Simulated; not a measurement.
# GaP (F-43m): thermal expansion from first principles, part 2 of 4

Aim: the lattice, expansion, heat capacity and bulk modulus of GaP as it warms.

Measurements to reproduce:
- volume expansion coefficient 15.9 1e-6/K, heat capacity C_P per formula unit 44.2 J/mol/K and bulk modulus 88.7 GPa near room temperature (given in “High-Throughput Prediction of Finite-Temperature Properties using the Quasi-Harmonic Approximation”, 2016, arXiv:1603.06924)

DFT LDA, scalar-relativistic, plane waves, PAW.

So far, gap on the k-mesh (eV): step 2 (a first coarse run) 1.49; step 3 (relaxing cell and atoms, k-mesh 8×8×8, smearing width 0.02 eV) 1.43. The relaxed cell has a = 5.391 Å (conventional setting).

### 5. Phonons on strained cells, cutoff 487.2 eV, k-mesh 8×8×8

Thermal expansion follows from how the free energy of the vibrations (and of the electrons in a metal) changes with strain, so the program makes strained cells, their phonons and a fit in one run.

The input, input.yaml:

```yaml
crystal:
  lattice:
    - [0.0, 2.6956500585, 2.6956500585]
    - [2.6956500585, 0.0, 2.6956500585]
    - [2.6956500585, 2.6956500585, 0.0]
  atoms:
    - { symbol: Ga, position: [0.0, 0.0, 0.0] }
    - { symbol: P, position: [0.25, 0.25, 0.25] }
kpoints:
  mp_grid: { grid: [8, 8, 8] }
hamiltonian:
  xc: lda
scf:
  occupations: { method: fixed }
output:
  eigenvalues: true
phonons:
  method: dfpt
  qmesh: [2, 2, 2]
  temperatures: { t_max: 800.0, t_step: 50 }
  thermal_expansion: {}
```

The run is started by

```console
dft run input.yaml --threads 4 --pin off --max-ram 16384MiB --backend cpu --events-out ev --progress --plain --runs-dir out
```

Numbers of over 12 decimals in the logs are rounded to 6 here.

The log of the run:

```text
Warning: phonons: the dynamical matrix that this run interpolates holds no multipole term above the dipole-dipole one, and a site of this crystal is no centre of inversion, so its interpolated transverse optical and acoustic branches and sound speeds can stay off near Gamma, and the density of states and the thermodynamics with them. What a run solves at a wave vector of phonons.qpoints, Gamma apart, where the deck admits one, is free of this, and under fd what a larger phonons.supercell samples
[...]
Crystal: 2 atoms, lattice volume = 39.176 Å³
Basis set: ecut = 487.2 eV, 941 PW (Γ), exchange–correlation on 60×60×60 points (8 copies of the dense FFT grid, shifted against one another)
Bands: 13, of which v1, the nominal top of the filled ones, is band 9 counted from 1 (8 counted from 0)
Symmetry: 24 space group operations
[...]
k-points: 29 of 512 (time reversal used)
[...]
SCF iter   1: F=—  HF=-4433.772980 eV  |F-HF|=—  |Δ(HF+E_count)|=         —  Δρ=6.31e-3  dr2=1.57e-2  ethr=1.77e-3  ⟨swp⟩=5.1  Hψ=2011  notcnv=0  defer=51
[...]
SCF iter   8: F=-4433.766926 eV  HF=-4433.766926 eV  |F-HF|=9.09e-13  |Δ(HF+E_count)|=  5.46e-12  Δρ=2.45e-8  dr2=1.52e-13  ethr=1.00e-12  ⟨swp⟩=10.4  Hψ=2601  notcnv=0
SCF 1 converged in 8 iterations: F = -4433.766926 eV  dr2 = 1.52e-13
[...]
relax step   1: F+E_penalty+E_count = -4433.76692598 eV  Δ(F+E_penalty+E_count) = +0.000e0 eV  max|allowed force component| = 2.683e-16 eV/Å  Δτ_max = 0.0000 Å  (8 SCF iters, accepted)
SCF converged after 8 iterations
Free energy (F): -4433.766926 eV
[...]
Internal energy: -4433.766926 eV  (E = F + TS)
E sigma→0 (E₀):  -4433.766926 eV
Fermi energy:    7.260953 eV
[...]
--- Stress (GPa, compression-positive) ---
       -0.011953       0.000000      -0.000000
       -0.000000      -0.011953       0.000000
       -0.000000       0.000000      -0.011953
  P = ⅓ Tr σ = -0.0120 GPa (-0.120 kbar)
--- Band table (eV; the first three rows and the last of 29) ---
  k-point 0: bands = [... 5 lower, -5.5089, 7.2610, 7.2610, 7.2610, 9.1422, 11.0384, 11.0384, 11.0384]
  k-point 1: bands = [... 5 lower, -5.2977, 5.5789, 7.0145, 7.0145, 9.7183, 11.4057, 11.4057, 11.6759]
  k-point 2: bands = [... 5 lower, -4.6977, 3.2509, 6.5574, 6.5574, 9.3630, 11.9246, 11.9246, 13.6082]
  k-point 28: bands = [... 5 lower, -2.2473, 0.4737, 3.4831, 3.6262, 11.8594, 12.1652, 13.2562, 13.3178]
── thermal expansion: 3 new cells, 3 in all ──
thermal expansion: relaxation of cell 2
thermal expansion: relaxation of cell 3
── thermal expansion: 2 new cells, 5 in all ──
thermal expansion: relaxation of cell 4
thermal expansion: lower-state search of cell 4
thermal expansion: phonons of cell 4
thermal expansion: relaxation of cell 5
thermal expansion: phonons of cell 5
── thermal expansion: 5 new cells, 10 in all ──
thermal expansion: relaxation of cell 6
thermal expansion: relaxation of cell 7
thermal expansion: relaxation of cell 8
thermal expansion: relaxation of cell 9
thermal expansion: relaxation of cell 10
thermal expansion: phonons of cell 6
thermal expansion: phonons of cell 7
WARN: thermal expansion: narrow_supercell: the supercell is narrow for a crystal that has a band gap and may be polar, so the expansion can be far off: type phonons.supercell or phonons.qmesh [3, 3, 3] or more in a new run
--- Relaxed structure (1 steps of the walk, 1 accepted, 0 SCFs on fresh bases) ---
  F+E_penalty+E_count = -4433.76692598 eV   max|allowed force component| = 2.683e-16 eV/Å
  atoms:
    - { symbol: Ga, position: [0.0, 0.0, 0.0] }
    - { symbol: P, position: [0.25, 0.25, 0.25] }
--- Thermal expansion: 10 cells in 3 rounds, 0 GPa ---
  no lower state was reached at cell 4
  without vibrations: a 3.81206, b 3.81206, c 3.81206 Å, V 39.1709 Å³, B 90.18 GPa
  at 0 K: a 3.81766, b 3.81766, c 3.81766 Å, V 39.3437 Å³, B 88.83 GPa
  zero-point expansion: a +0.147, b +0.147, c +0.147, V +0.441 %
      T/K        a/Å        b/Å        c/Å       V/Å³ | expansion of a, b, c, V (1e-6/K)   | that of V in the mean from 25 °C | C_P, C_V (J/mol K of the cell) | B_T, B_S (GPa)
     0.00    3.81766    3.81766    3.81766    39.3437 |    0.00    0.00    0.00    0.00 |    4.11 |     0.000     0.000 |    88.83    88.83
   100.00    3.81747    3.81747    3.81747    39.3379 |   -0.04   -0.04   -0.04   -0.12 |    6.92 |    21.931    21.931 |    88.54    88.54
   200.00    3.81800    3.81800    3.81800    39.3543 |    2.57    2.57    2.57    7.70 |    9.74 |    37.381    37.356 |    87.69    87.75
   298.15    3.81921    3.81921    3.81921    39.3919 |    3.77    3.77    3.77   11.31 |       - |    43.452    43.374 |    86.69    86.85
   350.00    3.82000    3.82000    3.82000    39.4162 |    4.13    4.13    4.13   12.38 |   11.88 |    45.108    44.998 |    86.15    86.36
   450.00    3.82167    3.82167    3.82167    39.4678 |    4.57    4.57    4.57   13.71 |   12.69 |    46.995    46.824 |    85.08    85.39
   550.00    3.82347    3.82347    3.82347    39.5238 |    4.86    4.86    4.86   14.57 |   13.29 |    48.036    47.803 |    84.01    84.42
   650.00    3.82537    3.82537    3.82537    39.5827 |    5.07    5.07    5.07   15.21 |   13.77 |    48.679    48.382 |    82.93    83.44
   750.00    3.82735    3.82735    3.82735    39.6441 |    5.25    5.25    5.25   15.74 |   14.17 |    49.115    48.752 |    81.86    82.47
   800.00    3.82836    3.82836    3.82836    39.6755 |    5.32    5.32    5.32   15.97 |   14.34 |    49.285    48.889 |    81.32    81.98
  the static fit leaves 0.001 meV an atom of the energies and, of the stresses, 0.000 GPa of each cell's largest along a strain (root mean squares over the cells), whose Pulay part it has at -0.013 GPa
  vibrations' free energy: its fit passes through its cells
  the electrons' free energy at temperature is not in it: every band gap is over 0.83 eV
  free energies summed between the sampled wave vectors
  estimated error of the fitted expansion in any direction: up to 0.015e-6/K, at 500 K, with few degrees of freedom (an estimate, not a bound: it was exceeded on models of known expansion)
  by sums over the sampled wave vectors an expansion of the volume parts by up to 3.69e-6/K
  by a static energy of one degree less an expansion of the volume parts by up to 0.00e-6/K
  band gaps on the cells' k-points are 1.367 to 1.489 eV
  narrow_supercell: the supercell is narrow for a crystal that has a band gap and may be polar, so the expansion can be far off: type phonons.supercell or phonons.qmesh [3, 3, 3] or more in a new run
```

Run time: 63 s. Hardware: 4 threads of Intel Xeon Platinum 8375C at 2.90GHz (Ice Lake), shared host; peak memory 0.76 GiB; 3.6 min of CPU time.

Numbers from this step:

```yaml
pressure: -0.01195 GPa
volume_expansion_coefficient_at_298_k: 11.31 1e-6/K
c_p_at_298_k: 21.73 J/mol-atom/K
entropy_at_298_k: 26.36 J/mol-atom/K
isothermal_bulk_modulus_at_298_k: 86.69 GPa
grueneisen_parameter_at_298_k: 0.5362
volume_at_298_k: 19.70 Å³/atom
principal_linear_expansion_coefficients_at_298_k: 3.77, 3.77, 3.77 1e-6/K
```

Strained cells of the study; zero-point energy where phonons were solved; the pressures are stresses at a fixed cutoff and can carry an offset from the finite basis. Expansion cells, by row:

| cell | \|a\| (Å) | \|b\| (Å) | \|c\| (Å) | V (Å³/atom) | E - E_lowest (meV/atom) | pressure, compression positive (GPa) | gap (eV) | zero-point energy (meV/atom) |
| --- | --- | --- | --- | --- | --- | --- | --- | --- |
| 1 | 3.812 | 3.812 | 3.812 | 19.59 | 0 | -0.025 | 1.431 | - |
| 2 | 3.843 | 3.843 | 3.843 | 20.06 | 3.122 | -2.067 | 1.478 | - |
| 3 | 3.782 | 3.782 | 3.782 | 19.13 | 3.177 | 2.247 | 1.38 | - |
| 4 | 3.812 | 3.812 | 3.812 | 19.59 | 0 | -0.035 | 1.431 | 46.5 |
| 5 | 3.831 | 3.831 | 3.831 | 19.89 | 1.257 | -1.338 | 1.462 | 45.78 |
| 6 | 3.821 | 3.821 | 3.821 | 19.73 | 0.286 | -0.654 | 1.446 | 46.17 |
| 7 | 3.839 | 3.839 | 3.839 | 20 | 2.43 | -1.835 | 1.473 | 45.49 |
| 8 | 3.775 | 3.775 | 3.775 | 19.01 | 4.978 | 2.846 | 1.367 | - |
| 9 | 3.793 | 3.793 | 3.793 | 19.3 | 1.208 | 1.359 | 1.4 | - |
| 10 | 3.853 | 3.853 | 3.853 | 20.22 | 5.382 | -2.672 | 1.489 | - |

Quasi-harmonic; a, b, c are the run's own cell vectors. Expansion, by row:

| T (K) | a (Å) | b (Å) | c (Å) | alpha (deg) | beta (deg) | gamma (deg) | cell volume (Å³/cell) | alpha_a (1e-6/K) | alpha_b (1e-6/K) | alpha_c (1e-6/K) | alpha_V (1e-6/K) | C_P (J/mol-atom/K) | C_V (J/mol-atom/K) | S (J/mol-atom/K) | B_T (GPa) | B_S (GPa) | Grueneisen | extrapolation | fit error (1e-6/K) |
| --- | --- | --- | --- | --- | --- | --- | --- | --- | --- | --- | --- | --- | --- | --- | --- | --- | --- | --- | --- |
| 0 | 3.818 | 3.818 | 3.818 | 60 | 60 | 60 | 39.34 | 0 | 0 | 0 | 0 | 0 | 0 | 0 | 88.83 | 88.83 | - | 0 | 0 |
| 50 | 3.818 | 3.818 | 3.818 | 60 | 60 | 60 | 39.34 | -0.86 | -0.86 | -0.86 | -2.59 | 5.008 | 5.008 | 2.536 | 88.77 | 88.78 | -0.545 | 0 | 0 |
| 100 | 3.817 | 3.817 | 3.817 | 60 | 60 | 60 | 39.34 | -0.04 | -0.04 | -0.04 | -0.12 | 10.97 | 10.97 | 7.894 | 88.54 | 88.54 | -0.012 | 0 | 0 |
| 150 | 3.818 | 3.818 | 3.818 | 60 | 60 | 60 | 39.34 | 1.45 | 1.45 | 1.45 | 4.36 | 15.65 | 15.65 | 13.28 | 88.15 | 88.17 | 0.291 | 0 | 0 |
| 200 | 3.818 | 3.818 | 3.818 | 60 | 60 | 60 | 39.35 | 2.57 | 2.57 | 2.57 | 7.7 | 18.69 | 18.68 | 18.24 | 87.69 | 87.75 | 0.428 | 0 | 0.01 |
| 250 | 3.819 | 3.819 | 3.819 | 60 | 60 | 60 | 39.37 | 3.3 | 3.3 | 3.3 | 9.89 | 20.57 | 20.54 | 22.63 | 87.19 | 87.3 | 0.498 | 0 | 0.01 |
| 298.1 | 3.819 | 3.819 | 3.819 | 60 | 60 | 60 | 39.39 | 3.77 | 3.77 | 3.77 | 11.31 | 21.73 | 21.69 | 26.36 | 86.69 | 86.85 | 0.536 | 0 | 0.01 |
| 300 | 3.819 | 3.819 | 3.819 | 60 | 60 | 60 | 39.39 | 3.78 | 3.78 | 3.78 | 11.35 | 21.76 | 21.72 | 26.49 | 86.68 | 86.83 | 0.537 | 0 | 0.01 |
| 350 | 3.82 | 3.82 | 3.82 | 60 | 60 | 60 | 39.42 | 4.13 | 4.13 | 4.13 | 12.38 | 22.55 | 22.5 | 29.91 | 86.15 | 86.36 | 0.562 | 0 | 0.01 |
| 400 | 3.821 | 3.821 | 3.821 | 60 | 60 | 60 | 39.44 | 4.38 | 4.38 | 4.38 | 13.13 | 23.1 | 23.03 | 32.96 | 85.62 | 85.88 | 0.58 | 0 | 0.01 |
| 450 | 3.822 | 3.822 | 3.822 | 60 | 60 | 60 | 39.47 | 4.57 | 4.57 | 4.57 | 13.71 | 23.5 | 23.41 | 35.7 | 85.08 | 85.39 | 0.592 | 0 | 0.01 |
| 500 | 3.823 | 3.823 | 3.823 | 60 | 60 | 60 | 39.5 | 4.73 | 4.73 | 4.73 | 14.18 | 23.79 | 23.69 | 38.19 | 84.54 | 84.9 | 0.602 | 0 | 0.02 |
| 550 | 3.823 | 3.823 | 3.823 | 60 | 60 | 60 | 39.52 | 4.86 | 4.86 | 4.86 | 14.57 | 24.02 | 23.9 | 40.47 | 84.01 | 84.42 | 0.609 | 0 | 0.01 |
| 600 | 3.824 | 3.824 | 3.824 | 60 | 60 | 60 | 39.55 | 4.97 | 4.97 | 4.97 | 14.91 | 24.2 | 24.06 | 42.57 | 83.47 | 83.93 | 0.616 | 0 | 0.01 |
| 650 | 3.825 | 3.825 | 3.825 | 60 | 60 | 60 | 39.58 | 5.07 | 5.07 | 5.07 | 15.21 | 24.34 | 24.19 | 44.51 | 82.93 | 83.44 | 0.621 | 0 | 0.01 |
| 700 | 3.826 | 3.826 | 3.826 | 60 | 60 | 60 | 39.61 | 5.16 | 5.16 | 5.16 | 15.48 | 24.46 | 24.29 | 46.32 | 82.39 | 82.95 | 0.626 | 0 | 0.01 |
| 750 | 3.827 | 3.827 | 3.827 | 60 | 60 | 60 | 39.64 | 5.25 | 5.25 | 5.25 | 15.74 | 24.56 | 24.38 | 48.01 | 81.86 | 82.47 | 0.631 | 0 | 0.01 |
| 800 | 3.828 | 3.828 | 3.828 | 60 | 60 | 60 | 39.68 | 5.32 | 5.32 | 5.32 | 15.97 | 24.64 | 24.44 | 49.6 | 81.32 | 81.98 | 0.635 | 0 | 0.01 |

Expansion coefficient against temperature; values in 1e-6/K:

| temperature (K) | volume | principal 1 |
| --- | --- | --- |
| 0 | 0 | 0 |
| 50 | -2.59 | -0.86 |
| 100 | -0.12 | -0.04 |
| 150 | 4.36 | 1.45 |
| 200 | 7.7 | 2.57 |
| 250 | 9.89 | 3.3 |
| 298 | 11.3 | 3.77 |
| 300 | 11.3 | 3.78 |
| 350 | 12.4 | 4.13 |
| 400 | 13.1 | 4.38 |
| 450 | 13.7 | 4.57 |
| 500 | 14.2 | 4.73 |
| 550 | 14.6 | 4.86 |
| 600 | 14.9 | 4.97 |
| 650 | 15.2 | 5.07 |
| 700 | 15.5 | 5.16 |
| 750 | 15.7 | 5.25 |
| 800 | 16.0 | 5.32 |

At 298 K the volume expansion is 11.3 × 10⁻⁶/K and B_T is 86.7 GPa. The log warns that this q-mesh is too narrow, so the figure can be far off. The program raised the cutoff to 487.2 eV by itself: with no cutoff typed, the study takes about 1.16 times the default for its relaxations and scales it with the volume for the phonons.

[end of part 2 of 4]

[Logs are printed without paths, hosts, clocks, repeated set-up lines and the standing remarks that a program may print on its own settings, such as how far it seeks lower states.]

[Hosts, paths, dates, database ids (printed as entryN), source tags and the programs' standing remarks are cut or masked in the printed files.]

[A step with changed settings may run another functional than the one named; its input shows which.]
